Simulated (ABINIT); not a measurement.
**TaS2 (R3m): zone-centre phonons**

Aim: the zone-centre modes of TaS2 (R3m).

Method: DFT LDA, scalar-relativistic, plane waves, PseudoDojo norm-conserving pseudopotentials, in ABINIT 10.8.3.

Report form: the programs' logs are mostly left out.

### Step 1. Starting point

Symmetry: R3m, No. 160, trigonal system. Conventional cell: a = 3.338 Å, b = 3.338 Å, c = 18.985 Å, α = 90.00°, β = 90.00°, γ = 120.00°. Nearest to Ta lie 6 S at 2.47 Å. Nearest to S lie 3 Ta at 2.47 Å. S has 3 Ta at 2.47 Å nearest. Farther neighbours and most contacts between anions are not listed.

### Step 2. A probe with smearing

A first run with smearing and empty bands tells whether the crystal has a gap, which decides between fixed occupations and smearing later on.

Input file probe.abi:

```
# ground state
tolvrs 1.0d-08
prtden 1
prtwf 1

# basis, mesh and filling
ecut 25.0
ngkpt 6 6 6
nshiftk 1
shiftk 0.0 0.0 0.0
istwfk *1
occopt 7
tsmear 0.005
nband 20
nstep 100
diemac 9.0
prtebands 0
prtgsr 0
useylm 1

# cell and atoms
acell 12.50108717 12.50108717 12.50108717
rprim 
    0.2522660237 0.1456458567 0.9566342758
    -0.2522660237 0.1456458567 0.9566342758
    0.0 -0.2912917134 0.9566342758
ntypat 2
znucl 73 16
natom 3
typat 1 2 2
xred 
    0.8332510100 0.8332510100 0.8332510100
    0.4181949200 0.4181949200 0.4181949200
    0.5815540700 0.5815540700 0.5815540700
pp_dirpath "./pseudo"
pseudos "Ta.upf, S.upf"
```

Command:

```sh
OMP_NUM_THREADS=1 mpirun -n 16 abinit probe.abi > probe.log
```

Run time: 13 s. Hardware: 16 MPI ranks of Arm Neoverse V1, shared host; 3.3 min of CPU time.

Read from the output:

| Item | Value |
| --- | --- |
| volume per atom | 20.35 Å³ |
| pressure | -6.014 GPa |
| gap on the k-mesh | 0 eV |

No gap opens on this mesh, so smearing is kept; the printed pressure holds the stress of the finite basis too.

### Step 3. Relaxation

The harmonic expansion needs vanishing forces, and a free crystal bears no stress, so cell and atoms are brought to rest. Stress is more sensitive to the basis than forces are: the last 3 Ha under the cutoff are smoothed with ecutsm, and the cutoff is raised above that of the later runs.

Input file relax.abi:

```
# relaxation
ionmov 2
optcell 2
dilatmx 1.08
ntime 40
tolmxf 1.0d-05
tolvrs 1.0d-14
prtwf 0
prtden 0
chksymtnons 0

# basis, mesh and filling
ecut 32.0
ecutsm 3.0
ngkpt 9 9 9
nshiftk 1
shiftk 0.0 0.0 0.0
istwfk *1
occopt 7
tsmear 0.01
nband 20
nstep 100
diemac 1000000.0
prtebands 0
prtgsr 0
useylm 1

# cell and atoms
acell 12.50108717 12.50108717 12.50108717
rprim 
    0.2522660237 0.1456458567 0.9566342758
    -0.2522660237 0.1456458567 0.9566342758
    0.0 -0.2912917134 0.9566342758
ntypat 2
znucl 73 16
natom 3
typat 1 2 2
xred 
    0.8332510100 0.8332510100 0.8332510100
    0.4181949200 0.4181949200 0.4181949200
    0.5815540700 0.5815540700 0.5815540700
pp_dirpath "./pseudo"
pseudos "Ta.upf, S.upf"
```

Command:

```sh
OMP_NUM_THREADS=1 mpirun -n 16 abinit relax.abi > relax.log
```

It took 17 min on 16 MPI ranks; 4.5 h of CPU time.

The steps of the relaxation:

```
step  energy less that of the first step (eV)  largest force (eV/Å)  volume (Å³)
   1                                   0.0000                0.3549        61.05
   2                                  -0.0335                0.0457        59.97
   3                                  -0.0514                0.3282        58.49
   4                                  -0.0538                0.2876        58.34
   5                                  -0.0588                0.0825        57.88
   6                                  -0.0595                0.0640        57.80
   7                                  -0.0722                0.1443        55.96
   8                                  -0.0798                0.2020        54.42
   9                                  -0.0827                0.1276        54.51
  10                                  -0.0836                0.0263        54.59
  11                                  -0.0836                0.0185        54.54
  12                                  -0.0836                0.0095        54.54
  13                                  -0.0836                0.0003        54.55
  14                                  -0.0836                0.0000        54.55
```

```csv
"conventional cell, symmetrised",before,after,change
a (Å),3.338,3.267,-2.1 %
b (Å),3.338,3.267,-2.1 %
c (Å),18.985,17.708,-6.7 %
volume (Å³/atom),20.35,18.18,-10.7 %
```

The atoms that moved most (Å, as changes of fractional coordinates times the final cell):

```csv
atom,dx,dy,dz,length
S2,0.000,0.000,-0.104,0.104
S3,0.000,0.000,0.102,0.102
```

The relaxed structure:

```
Ta S
1.0
     1.63331    0.94299    5.90277
    -1.63331    0.94299    5.90277
     0.00000   -1.88599    5.90277
Ta S
1 2
Direct
  0.83337 0.83337 0.83337
  0.41231 0.41231 0.41231
  0.58732 0.58732 0.58732
```

Numbers from this step:

- volume per atom: 18.18 Å³
- pressure: 2.82e-4 GPa

The volume changes by -10.7 % in this run and stands -10.7 % from the first cell.

### Step 4. Ground state

The response is built on these wavefunctions, so the potential is converged far more tightly than an energy would need. Smearing stays on, as the first look found no gap above 0.3 eV.

Input file gs.abi:

```
# ground state
tolvrs 1.0d-16
prtden 1
prtwf 1

# basis, mesh and filling
ecut 25.0
ngkpt 9 9 9
nshiftk 1
shiftk 0.0 0.0 0.0
istwfk *1
occopt 7
tsmear 0.01
nband 20
nstep 100
diemac 1000000.0
prtebands 0
prtgsr 0
useylm 1

# cell and atoms
acell 11.71015878 11.71015878 11.71015878
rprim 
    0.2635758315 0.1521755774 0.9525599061
    -0.2635758315 0.1521755774 0.9525599061
    0.0 -0.3043511545 0.9525599061
ntypat 2
znucl 73 16
natom 3
typat 1 2 2
xred 
    0.8333701198 0.8333701198 0.8333701198
    0.4123063421 0.4123063421 0.4123063421
    0.5873235381 0.5873235381 0.5873235381
pp_dirpath "./pseudo"
pseudos "Ta.upf, S.upf"
```

Command:

```sh
OMP_NUM_THREADS=1 mpirun -n 16 abinit gs.abi > gs.log
```

It took 37 s on 16 MPI ranks; 9.7 min of CPU time.

This step gave:

| Item | Value |
| --- | --- |
| pressure | -0.1994 GPa |

The cell stands at -0.20 GPa: the relaxation ran with a smoothed and higher cutoff, and the difference is a stress of the finite basis.

### Step 5. Zone-centre response

At q = 0 one unit cell holds all displacements. The response is solved for single atoms along the cell's directions, and symmetry skips those that follow from others. The crystal is treated as a metal, which screens a static field, so no field response is asked.

Input file dfpt_gamma.abi:

```

# common to the responses
getwfk_filepath "gso_WFK"
kptopt 2
nqpt 1
qpt 0.0 0.0 0.0
asr 0
chneut 0

# displacements
rfphon 1
rfatpol 1 3
rfdir 1 1 1
tolvrs 1.0d-10
prtwf 0

# basis, mesh and filling
ecut 25.0
ngkpt 9 9 9
nshiftk 1
shiftk 0.0 0.0 0.0
istwfk *1
occopt 7
tsmear 0.01
nband 20
nstep 100
diemac 1000000.0
prtebands 0
prtgsr 0
useylm 1

# cell and atoms
acell 11.71015878 11.71015878 11.71015878
rprim 
    0.2635758315 0.1521755774 0.9525599061
    -0.2635758315 0.1521755774 0.9525599061
    0.0 -0.3043511545 0.9525599061
ntypat 2
znucl 73 16
natom 3
typat 1 2 2
xred 
    0.8333701198 0.8333701198 0.8333701198
    0.4123063421 0.4123063421 0.4123063421
    0.5873235381 0.5873235381 0.5873235381
pp_dirpath "./pseudo"
pseudos "Ta.upf, S.upf"
```

Command:

```sh
OMP_NUM_THREADS=1 mpirun -n 16 abinit dfpt_gamma.abi > dfpt_gamma.log
```

Run time: 3.4 min. Hardware: 16 MPI ranks; 54 min of CPU time.

This step gave:

```yaml
largest_acoustic_frequency_at_the_zone_centre_before_the_sum_rule: -0.86 cm⁻¹
highest_optical_zone_centre_mode_no_lo_to_term: 399.1 cm⁻¹
lowest_optical_zone_centre_mode: 234.0 cm⁻¹
```

The acoustic modes at Γ come out as far as 0.9 cm⁻¹ from zero, where they should vanish, a small numerical error.

### Step 6. Zone-centre analysis

anaddb reads the merged derivatives and imposes the acoustic sum rule.

Input file anaddb.abi:

```
ddb_filepath "gamma_DDB"
output_file "anaddb.abo"
outdata_prefix "anaddb"
asr 1
chneut 1
enunit 2
eivec 1
nph1l 1
qph1l 0.0 0.0 0.0 1.0
```

Input file mrgddb.in:

```
gamma_DDB
merged
2
dfpt_gammao_DDB
gso_DDB
```

Command:

```sh
mrgddb < mrgddb.in > mrgddb.log
OMP_NUM_THREADS=1 anaddb anaddb.abi > anaddb.log
```

Run time: 0.51 s. Hardware: 1 thread.

No LO-TO term; unit eigenvectors of the mass-weighted matrix, from anaddb's displacements. Modes at Γ, with each element's share of the kinetic energy:

```csv
mode,frequency (cm⁻¹),Ta %,S %
1,0.0,74,26
2,0.0,74,26
3,0.0,74,26
4,234.0,0,100
5,234.0,0,100
6,296.7,26,74
7,296.7,26,74
8,353.3,26,74
9,399.1,0,100
```

Displacements in mode 5 (234.0 cm⁻¹), the largest set to 1:
```
Ta1  0.00  0.00  0.00
S2  -1.00  0.00  0.00
S3   1.00  0.00  0.00
```

Displacements in mode 8 (353.3 cm⁻¹), the largest set to 1:
```
Ta1  0.00  0.00  0.34
S2   0.00  0.00 -1.00
S3   0.00  0.00 -0.94
```

The rule moves no optical mode by more than 0.1 cm⁻¹.

### Step 7. Sum rules set otherwise (asr 0)

Without the rule the raw error of the acoustic modes shows.

Edit anaddb.abi of step 6 so:

```diff
@@ -3,4 +3,4 @@
 outdata_prefix "anaddb"
-asr 1
-chneut 1
+asr 0
+chneut 0
 enunit 2
```

mrgddb.in is that of step 6.

Run time: 0.5 s. Hardware: 1 thread.

Zone-centre frequencies as printed; negative means imaginary. Modes:

```csv
mode,frequency (cm⁻¹)
1,-0.86
2,-0.86
3,-0.32
4,234
5,234
6,296.7
7,296.7
8,353.3
9,399.1
```

### Step 8. Summary of results

```yaml
space_group_after_relaxation: R3m
volume_per_atom: 18.2 Å³
highest_optical_zone_centre_mode_no_lo_to_term: 399.1 cm⁻¹
lowest_optical_zone_centre_mode: 234.0 cm⁻¹
imaginary_optical_modes_at_the_zone_centre_no_q_mesh_in_this_session: none
```

In words: At the LDA level the optical modes of TaS2 (R3m) at the zone centre run from 234 to 399 cm⁻¹. These are harmonic frequencies at zero temperature: anharmonic shifts and linewidths and thermal expansion are left out. Spin-orbit coupling is left out, which can matter for the heavy elements here. In a metal the frequencies hang on the k mesh and the smearing, most of all near Kohn anomalies. The runs are without spin polarisation, although the cell has an odd electron count or an open d or f shell, so a magnetic state was not tested. The structure comes from a database and need not be the phase that is stable at ambient conditions.

[Host names and launcher messages were left out of these logs when they were recorded.]

[Logs are printed without paths, hosts, clocks, repeated set-up lines and the standing remarks that a program may print on its own settings, such as how far it seeks lower states.]

[Hosts, paths, dates, database ids (printed as entryN), source tags and the programs' standing remarks are cut or masked in the printed files.]
